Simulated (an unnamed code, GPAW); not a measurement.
# Optical response of a layer of MoSeS (model structure), part 2 of 2

Wanted: the polarisability per area and the absorbance of a MoSeS (model structure) sheet. The structure is a model built here, which may or may not match a known phase. The cell is first relaxed with the unnamed code.

GPAW 26.7.0; DFT, RPBE, plane-wave PAW (GPAW data sets), scalar-relativistic, RPA, optical limit.

So far: The starting structure; Relaxation.

## (3) Ground state

The self-consistent density comes first; it also tells whether there is a gap, which decides the occupations and the need for a Drude term.

This step: DFT, RPBE, plane-wave PAW (GPAW data sets), scalar-relativistic, ground state (GPAW 26.7.0).

The cell differs from the one that the last finished run ended in (c 30.127 → 19.224 Å).

Input file gs.py:

```python
from ase import Atoms
from ase.dft.bandgap import bandgap
from gpaw import GPAW, PW, FermiDirac

atoms = Atoms(['Mo', 'Se', 'S'],
              cell=[[3.278287646403, 0.000000000000, 0.000000000000],
                    [-1.639143823201, 2.839080382698, 0.000000000000],
                    [0.000000000000, 0.000000000000, 19.223559680000]],
              scaled_positions=[[1.000000000000, 0.000000000000, 0.495434012000],
                                [0.333333333333, 0.666666666667, 0.584143424700],
                                [0.333333333333, 0.666666666667, 0.415856575300]],
              pbc=[True, True, False])
atoms.calc = GPAW(mode=PW(400), xc='RPBE', kpts={'size': (8, 8, 1), 'gamma': True},
                  occupations=FermiDirac(0.05), maxiter=150, txt='gs.txt')
print('energy (eV)', atoms.get_potential_energy())
print('Fermi level (eV)', atoms.calc.get_fermi_level())
print('valence electrons', atoms.calc.get_number_of_electrons())
print('gap (eV)', bandgap(atoms.calc, output=None)[0])
print('direct gap (eV)', bandgap(atoms.calc, direct=True, output=None)[0])
atoms.calc.write('gs.gpw')
```

The run is started by

```console
> OMP_NUM_THREADS=1 python gs.py
```

Numbers of over 12 decimals in the logs are rounded to 6 here.

Log:

```text
__  _  _
 | _ |_)|_||  |
 |__||  | ||/\| - 26.7.0

Versions:
  Python: 3.12.14
  ASE:    3.29.0
  Numpy:  2.5.5
  Scipy:  1.18.1
  Libxc:  7.0.0

Input parameters:
  mode=PW(ecut=400.0),
  kpts=MonkhorstPack(size=(8, 8, 1), gamma=True),
  maxiter=150,
  occupations=Occupations(name='fermi-dirac', width=0.05, fixmagmom=False),
  xc=XC(name='RPBE')

Diagonalizing LCAO Hamiltonian
Converting LCAO to pw mode

         Se

               Mo
         S

Atoms  # Å, Bohr magnetons
|   | symbol |         x |        y |         z |    initial magnetic moments |
| 0 |     Mo |  3.278288 | 0.000000 |  9.524005 | ( 0.0000,  0.0000,  0.0000) |
| 1 |     Se | -0.000000 | 1.892720 | 11.229316 | ( 0.0000,  0.0000,  0.0000) |
| 2 |      S | -0.000000 | 1.892720 |  7.994244 | ( 0.0000,  0.0000,  0.0000) |

Unit cell  # Å
| periodic |         x |        y |         z |   lengths |     angles |
|      yes |  3.278288 | 0.000000 |  0.000000 |  3.278288 |  90.000000 |
|      yes | -1.639144 | 2.839080 |  0.000000 |  3.278288 |  90.000000 |
|       no |  0.000000 | 0.000000 | 19.223560 | 19.223560 | 120.000000 |

Number of symmetries: 6
Symmetry operations  # r_c * U_cc + t_c -> r_c
|   | kind |            matrix            |
| 0 |  σ   |  1, 1, 0,  0,-1, 0,  0, 0, 1 |
| 1 |  E   |  1, 0, 0,  0, 1, 0,  0, 0, 1 |
| 2 |  C3  |  0, 1, 0, -1,-1, 0,  0, 0, 1 |
| 3 |  σ   |  0,-1, 0, -1, 0, 0,  0, 0, 1 |
| 4 |  σ   | -1, 0, 0,  1, 1, 0,  0, 0, 1 |
| 5 |  C3  | -1,-1, 0,  1, 0, 0,  0, 0, 1 |

BZ-sampling:
  Number of BZ points: 64
  Number of IBZ points: 10

  Monkhorst-Pack size: [8, 8, 1]
  Monkhorst-Pack shift: [0.0625, 0.0625, 0.0]

K-points  # in reciprocal-cell coordinates
|   |                                coordinates |     weight |
| 0 | (  0.00000000,   0.00000000,   0.00000000) | 0.01562500 |
| 1 | (  0.12500000,   0.00000000,   0.00000000) | 0.09375000 |
| 2 | (  0.25000000,  -0.12500000,   0.00000000) | 0.09375000 |
| 3 | (  0.25000000,   0.00000000,   0.00000000) | 0.09375000 |
| 4 | (  0.37500000,  -0.12500000,   0.00000000) | 0.18750000 |
| 5 | (  0.37500000,   0.00000000,   0.00000000) | 0.09375000 |
| 6 | (  0.37500000,   0.37500000,   0.00000000) | 0.09375000 |
| 7 | (  0.50000000,   0.25000000,   0.00000000) | 0.09375000 |
| 8 | (  0.50000000,   0.37500000,   0.00000000) | 0.18750000 |
| 9 | (  0.50000000,   0.50000000,   0.00000000) | 0.04687500 |

Plane wave coefficients: 3281
Cutoff: 400.0 eV

Spin-components: 1 (collinear spins)
Bands:           20
Projectors:      16
Spin-degeneracy: 2
Datatype:        complex128

Parallelization:
  kpt:    1
  domain: 1
  band:   1

Density:
  Valence electrons: 26.0
  Components: 1
  Grid points: [16 16 90]
  Charge: 0.0  # |e|

Potential:
  Grid points: [16 16 90]

species:
  Mo:
    name:    Molybdenum
    id:
    Z:       42.0
    valence: 14
    core:    28
    charge:  0.0  # [|e|]
    compensation charges:
      type: gauss
      rc: 0.38  # [Å]
      lmax: 2
    cutoffs:
      filter: 2.16  # [Å]
      core: 1.42  # [Å]
    projectors
    | kind |    occ | energy [eV] | rcut [Å] |
    |   4s |  2.000 |     -64.254 |    1.238 |
    |   5s |  1.000 |      -3.985 |    1.238 |
    |   4p |  6.000 |     -38.450 |    1.296 |
    |   5p |  0.000 |      -1.035 |    1.296 |
    |   4d |  5.000 |      -3.699 |    1.296 |
    |    d |        |      23.512 |    1.296 |

    Using partial waves for Mo as LCAO basis

  Se:
    name:    Selenium
    id:
    Z:       34.0
    valence: 6
    core:    28
    charge:  0.0  # [|e|]
    compensation charges:
      type: gauss
      rc: 0.27  # [Å]
      lmax: 2
    cutoffs:
      filter: 1.77  # [Å]
      core: 2.67  # [Å]
    projectors
    | kind |    occ | energy [eV] | rcut [Å] |
    |   4s |  2.000 |     -17.221 |    0.847 |
    |   4p |  4.000 |      -6.481 |    1.005 |
    |    s |        |       9.991 |    0.847 |
    |    p |        |      20.730 |    1.005 |
    |    d |        |       0.000 |    0.847 |

    Using partial waves for Se as LCAO basis

  S:
    name:    Sulfur
    id:
    Z:       16.0
    valence: 6
    core:    10
    charge:  0.0  # [|e|]
    compensation charges:
      type: gauss
      rc: 0.24  # [Å]
      lmax: 2
    cutoffs:
      filter: 1.77  # [Å]
      core: 1.66  # [Å]
    projectors
    | kind |    occ | energy [eV] | rcut [Å] |
    |   3s |  2.000 |     -17.247 |    0.974 |
    |   3p |  4.000 |      -6.991 |    0.979 |
    |    s |        |       9.964 |    0.974 |
    |    p |        |      20.220 |    0.979 |
    |    d |        |       0.000 |    0.900 |

    Using partial waves for S as LCAO basis

Reference energy: -187112.943814  # eV

eigensolver:
  PPCG
  Converge bands: occupied
  niter=2

density mixing:
  MSR1-Mixer
  Pratt-step length: 0.05
  Maximum mixing coefficient: 0.75
  Old densities: 10
  SVD Regularization: 0.005
  Good broyden scale: 1.0
  Trust region scale: 1.0
  Backstep threshold: 4.0
  History deletion threshold: 6.0
  Fourier metric: weight=20.0, sigma=0.015

occupation numbers:
  Fermi-Dirac:
    width: 0.0500  # eV

poisson solver:
  ecut: 3200.0  # eV

xc functional:
  name: RPBE with 2 nearest neighbor stencil

convergence criteria:
- Maximum [total energy] change in last 3 cyles: 0.0005 eV / valence electron
- Maximum integral of absolute [dens]ity change: 0.0001 electrons / valence electron
- Maximum integral of absolute [eigenst]ate change: 4e-08 eV^2 / valence electron
maximum number of iterations: 150

SCF iterations
|iter     |      energy | eigst |  dens |
|iter:   1||  -21.428997 | +0.29 |       |
|iter:   2||  -20.893991 | -1.37 | -0.98 |
|iter:   3||  -19.953930 | -1.03 | -1.05 |
|iter:   4||  -20.028881 | -1.62 | -1.47 |
|iter:   5||  -19.928906 | -1.90 | -1.62 |
|iter:   6||  -19.925037 | -2.55 | -1.84 |
|iter:   7||  -19.921522c| -3.32 | -2.20 |
|iter:   8||  -19.921505c| -4.38 | -2.92 |
|iter:   9||  -19.921504c| -5.41 | -3.42 |
|iter:  10||  -19.921505c| -6.36 | -4.08c|
|iter:  11||  -19.921505c| -7.16 | -4.65c|
|iter:  12||  -19.921505c| -7.70c| -5.37c|

Converged in 12 steps
Energy contributions relative to reference atoms: (reference = -187112.943814)

Energy contributions:
  Kinetic:          -2.080435
  Coulomb:          -4.392224
  Zero:             -0.328959
  External:          0.000000
  Xc:              -13.119887
  Entropy:          -0.000000
  Spinorbit:         0.000000
  ----------------------------
  Free energy:     -19.921505
  Extrapolated:    -19.921505

dipole moment: (-9.951563, -8.405550, 0.054635)  # |e|*Ang

Fermi level: -0.513
Eigenvalues  # (at kpt = [0.000, 0.000, 0.000])
| band index |      eig [eV] | occ [0-2] |
|          0 |       -62.254 |     2.000 |
|        ... |               |           |
|          5 |       -14.126 |     2.000 |
|          6 |        -6.633 |     2.000 |
|          7 |        -3.740 |     2.000 |
|          8 |        -3.739 |     2.000 |
|          9 |        -3.113 |     2.000 |
|         10 |        -2.513 |     2.000 |
|         11 |        -2.513 |     2.000 |
|         12 |        -1.269 |     2.000 |
|         13 |         1.405 |     0.000 |
|         14 |         1.405 |     0.000 |
|         15 |         1.718 |     0.000 |
|         16 |         1.718 |     0.000 |
|         17 |         3.402 |     0.000 |
|         18 |         4.026 |     0.000 |
|         19 |         4.447 |     0.000 |

Gap: 1.576 eV
Transition (v -> c):
  (s=0, k=0, n=12, [0.00, 0.00, 0.00]) -> (s=0, k=6, n=13, [0.38, 0.38, 0.00])
Direct/indirect transitions are different
Direct gap: 1.730 eV
Transition at: (s=0, k=6, n=12, [0.38, 0.38, 0.00])
vacuum-level: 4.265  # V

--- standard output ---
energy (eV) -19.921505
Fermi level (eV) -0.512620
valence electrons 26.0
gap (eV) 1.575574
direct gap (eV) 1.729808
```

Numbers from this step:

| Property | Result |
| --- | --- |
| energy | -19.92 eV |
| Fermi energy | -0.5126 eV |
| gap on the k-mesh | 1.576 eV |
| direct gap on the mesh | 1.730 eV |
| electrons | 26 |

There is a gap, 1.58 eV on this mesh (points off the mesh can give less), so no carriers' term is needed.

## (4) Bands for the response

The response needs many more empty bands than the density does.

This step: DFT, RPBE, plane-wave PAW (GPAW data sets), scalar-relativistic, bands at fixed density (GPAW 26.7.0).

Input file nscf.py:

```python
from ase.dft.bandgap import bandgap
from gpaw import GPAW, FermiDirac

calc = GPAW('gs.gpw').fixed_density(kpts={'size': (24, 24, 1), 'gamma': True}, nbands=52, convergence={'bands': 46},
                                    occupations=FermiDirac(0.001), txt='nscf.txt')
print('gap (eV)', bandgap(calc, output=None)[0])
print('direct gap (eV)', bandgap(calc, direct=True, output=None)[0])
print('top band over the Fermi level (eV)', min(calc.get_eigenvalues(kpt=k)[45] for k in range(len(calc.get_ibz_k_points()))) - calc.get_fermi_level())
calc.write('full.gpw', mode='all')
```

The run is started by

```console
> OMP_NUM_THREADS=1 python nscf.py
```

Log:

```text
Diagonalizing LCAO Hamiltonian
Converting LCAO to pw mode
convergence criteria:
- Maximum integral of absolute [eigenst]ate change: 4e-08 eV^2 / valence electron
maximum number of iterations: 150

SCF iterations
|iter     |      energy | eigst |  dens |
|iter:   1||             | +3.34 |       |
|iter:   2||             | +2.03 |       |
|iter:   3||             | +1.13 |       |
|iter:   4||             | +0.12 |       |
|iter:   5||             | -0.76 |       |
|iter:   6||             | -1.66 |       |
|iter:   7||             | -2.43 |       |
|iter:   8||             | -3.24 |       |
|iter:   9||             | -3.96 |       |
|iter:  10||             | -4.68 |       |
|iter:  11||             | -5.31 |       |
|iter:  12||             | -5.91 |       |
|iter:  13||             | -6.41 |       |
|iter:  14||             | -6.83 |       |
|iter:  15||             | -7.19 |       |
|iter:  16||             | -7.52c|       |
SCF steps: 16
  __  _  _
 | _ |_)|_||  |
 |__||  | ||/\| - 26.7.0

Versions:
  Python: 3.12.14
  ASE:    3.29.0
  Numpy:  2.5.5
  Scipy:  1.18.1
  Libxc:  7.0.0

Input parameters:
  mode=PW(ecut=400.0),
  convergence={'bands': 46},
  gpts=array([16, 16, 90]),
  kpts=MonkhorstPack(size=(24, 24, 1), gamma=True),
  maxiter=150,
  nbands=52,
  occupations=Occupations(name='fermi-dirac', width=0.001, fixmagmom=False),
  parallel={},
  xc=XC(name='RPBE')

--- standard output ---
gap (eV) 1.425817
direct gap (eV) 1.477185
top band over the Fermi level (eV) 17.295313
```

This step gave:

| Property | Result |
| --- | --- |
| gap on the k-mesh | 1.426 eV |
| direct gap on the mesh | 1.477 eV |

## (5) Dielectric function, RPA

Local fields let the induced charge screen the field inside the cell, which as a rule lowers ε, most along directions where the density is uneven.

This step: DFT, RPBE, plane-wave PAW (GPAW data sets), scalar-relativistic, RPA, optical limit (GPAW 26.7.0).

Input file df.py:

```python
from gpaw.response.df import DielectricFunction

df = DielectricFunction('full.gpw', frequencies={'type': 'nonlinear', 'domega0': 0.03, 'omega2': 8},
                        ecut=80,
                        eta=0.2,
                        nbands=46,
                        truncation='2D',
                        txt='df.txt')
for direction in ['x', 'z']:
    df.get_polarizability(xc='RPA', direction=direction, filename=f'df_{direction}.csv')
```

The run is started by

```console
> OMP_NUM_THREADS=1 python df.py
```

Log:

```text
Using integrator: PointIntegrator
NonLinearFrequencyDescriptor(from 0.000 to 84.484 eV, 525 points)
Nonperiodic BCs:  [False False  True]
Using integrator: PointIntegrator
NonLinearFrequencyDescriptor(from 0.000 to 84.484 eV, 525 points)
Nonperiodic BCs:  [False False  True]

Calculating chi0 body with:
    Ground state adapter containing:
    Number of spins: 1
    Number of kpoints: 576
    Number of irreducible kpoints: 61
    Number of completely occupied states: 13
    Number of partially occupied states: 13

    Linear response parametrization:
    q_c: [0.0, 0.0, 0.0]
    Number of frequency points: 525
    Planewave cutoff: 80.0
    Number of bands: 46
    Number of planewaves: 311
    Broadening (eta): 0.2

Integrating chi0 body.

Symmetries of q_c:
    Direct symmetries (Uq -> q): 6
    Indirect symmetries (TUq -> q): 6
In total 12 allowed symmetries.

61 groups of equivalent kpoints. 89.409722% reduction.

Integral kind: spectral function

Calculating chi0 optical extensions with:
    Ground state adapter containing:
    Number of spins: 1
    Number of kpoints: 576
    Number of irreducible kpoints: 61
    Number of completely occupied states: 13
    Number of partially occupied states: 13

    Linear response parametrization:
    Number of frequency points: 525
    Planewave cutoff: 80.0
    Number of bands: 46
    Number of planewaves: 311
    Broadening (eta): 0.2
Integrating chi0 head and wings.

Symmetries of q_c:
    Direct symmetries (Uq -> q): 6
    Indirect symmetries (TUq -> q): 6
In total 12 allowed symmetries.

61 groups of equivalent kpoints. 89.409722% reduction.

Integral kind: spectral function wings
```

This step gave:

```
static polarisability along x : 6.644 Å
strongest absorbance peak     : 2.900 eV
peak absorbance               : 16.99 %
```

Some rows of df_x.csv (energy; Re and Im without local fields; Re and Im with them):

```text
0.000000, 7.217196, -0.000000, 6.643512, 0.000000
0.460735, 7.398559, 0.170273, 6.800093, 0.146180
0.943989, 8.092281, 0.486693, 7.391793, 0.407886
1.451455, 9.667875, 2.055893, 8.738681, 1.620887
1.984998, 9.874803, 4.553055, 9.163816, 3.557553
2.546682, 7.090056, 9.815027, 8.585247, 9.057402
3.138794, 2.042895, 8.019294, 1.500662, 8.883410
3.763875, 0.572251, 7.297244, -0.113250, 7.176432
4.424758, -0.512166, 5.429297, -1.113650, 4.951011
5.124608, -1.117153, 4.438673, -1.100566, 3.734973
5.866977, -1.782569, 4.056064, -1.166387, 3.815715
6.655862, -1.695443, 2.151260, -1.600071, 2.165193
7.495775, -1.122156, 1.242259, -1.251069, 1.326107
8.391833, -0.058873, 1.403611, -0.261173, 1.338579
9.349861, 0.254220, 1.756505, -0.062667, 1.523329
10.376517, -0.605429, 2.381495, -0.588658, 1.932379
11.479449, -1.109060, 1.973429, -0.909585, 1.612010
12.667487, -1.161407, 1.431771, -0.906498, 1.201292
13.950874, -1.104367, 1.086466, -0.844356, 0.863901
```

Values under the direct gap are tails of Lorentzian lines. The absorbance of the free sheet, E ∥ x by photon energy; read off at these points:

photon energy (eV), absorbance of the free sheet, E ∥ x (%) and a bar:
```
     0.00        0.0 
     0.50        0.1 
     1.00        0.3 #
     1.50        1.8 ###
     2.00        4.4 ########
     2.50       11.9 #####################
     2.90       17.0 ##############################
     3.00       16.4 #############################
     3.50       15.1 ###########################
     4.00       14.1 #########################
     4.50       12.0 #####################
     5.00       11.4 ####################
     5.50       11.2 ####################
     5.92       12.4 ######################
     6.00       12.3 ######################
     6.50        9.3 ################
     7.00        8.1 ##############
     7.50        5.9 ##########
     8.00        5.4 ##########
     8.50        7.0 ############
     9.00        7.5 #############
     9.50        8.8 ###############
    10.00       11.3 ####################
    10.17       11.6 #####################
    10.50       11.0 ####################
    11.00       10.7 ###################
    11.50       10.4 ##################
    12.00        8.6 ###############
    12.50        8.8 ################
    13.00        8.4 ###############
    13.50        6.9 ############
    14.00        7.1 #############
    14.50        6.4 ###########
```

Values under the direct gap are tails of Lorentzian lines. Table of Im polarisability per area by photon energy; read off at these points:

```csv
photon energy (eV),E ∥ x (Å),E ∥ z (Å)
0.00,0,0
0.50,0.161,3.5e-4
1.00,0.459,7.3e-4
1.50,1.88,0.00120
2.00,3.62,0.00202
2.50,8.60,0.00490
2.86,11.3,0.00831
3.00,10.4,0.00948
3.50,8.03,0.0122
4.00,6.47,0.0171
4.50,4.80,0.0201
5.00,4.04,0.0205
5.50,3.63,0.0329
6.00,3.68,0.0439
6.50,2.48,0.0527
7.00,1.99,0.0560
7.50,1.32,0.0649
8.00,1.12,0.0774
8.50,1.39,0.106
9.00,1.42,0.0872
9.50,1.59,0.0830
10.00,2.00,0.101
10.10,2.05,0.105
10.50,1.87,0.103
11.00,1.72,0.113
11.50,1.60,0.121
12.00,1.24,0.121
12.50,1.22,0.133
13.00,1.12,0.143
13.50,0.871,0.156
14.00,0.865,0.163
14.50,0.739,0.179
```

The Re polarisability per area by photon energy:

```csv
photon energy (eV),E ∥ x (Å),E ∥ z (Å)
0.0,6.64,0.390
0.5,6.83,0.391
1.0,7.50,0.392
1.5,8.80,0.394
2.0,9.21,0.398
2.5,9.04,0.404
3.0,2.26,0.407
3.5,0.631,0.410
4.0,-0.660,0.417
4.5,-1.06,0.417
5.0,-1.21,0.426
5.5,-0.743,0.436
6.0,-1.53,0.442
6.5,-1.70,0.440
7.0,-1.30,0.442
7.5,-1.24,0.450
8.0,-0.549,0.462
8.5,-0.264,0.445
9.0,-0.155,0.434
9.5,0.00428,0.449
10.0,-0.193,0.462
10.5,-0.638,0.460
11.0,-0.738,0.468
11.5,-0.923,0.466
12.0,-1.01,0.479
12.5,-0.851,0.489
13.0,-0.955,0.498
13.5,-0.943,0.510
14.0,-0.851,0.517
14.5,-0.868,0.533
```

The most distinct maxima of the absorbance of the free sheet, E ∥ x lie at 2.90 and 10.17 eV, the highest at 2.90 eV. 

## (6) Summary of results

* static polarisability along x: 6.64 Å
* strongest absorbance peak: 2.90 eV
* peak absorbance: 17.0 %

In words: At this level (RPBE, RPA) the MoSeS sheet has a static in-plane polarisability of 6.64 Å and absorbs 7.2 % of green light at normal incidence. In the base run the highest peak of the absorbance is 17.0 % of normally incident light, at 2.90 eV (E ∥ x, up to 15 eV). On the mesh the gap is 1.43 eV and the least direct gap 1.48 eV, so on this mesh the band edges lie at different points. Excitons and phonon-assisted transitions are missing; RPBE gaps are as a rule too small, which pulls the onset down and the polarisability up. The sum runs over mesh points, so small or evenly spaced maxima can still be ripples of the mesh. GPAW gives the polarisability directly, with the Coulomb interaction cut off across the sheet. In this version of GPAW the matrix elements of the optical limit are incomplete, which can lower ε − 1 by up to a tenth where first-row anions or d states rule, and shift it by more in d metals.

[Machine, clock and banner lines and Python warnings are left out of the logs.]

[Logs are printed without paths, hosts, clocks, repeated set-up lines and the standing remarks that a program may print on its own settings, such as how far it seeks lower states.]

[Hosts, paths, dates, database ids (printed as entryN), source tags and the programs' standing remarks are cut or masked in the printed files.]
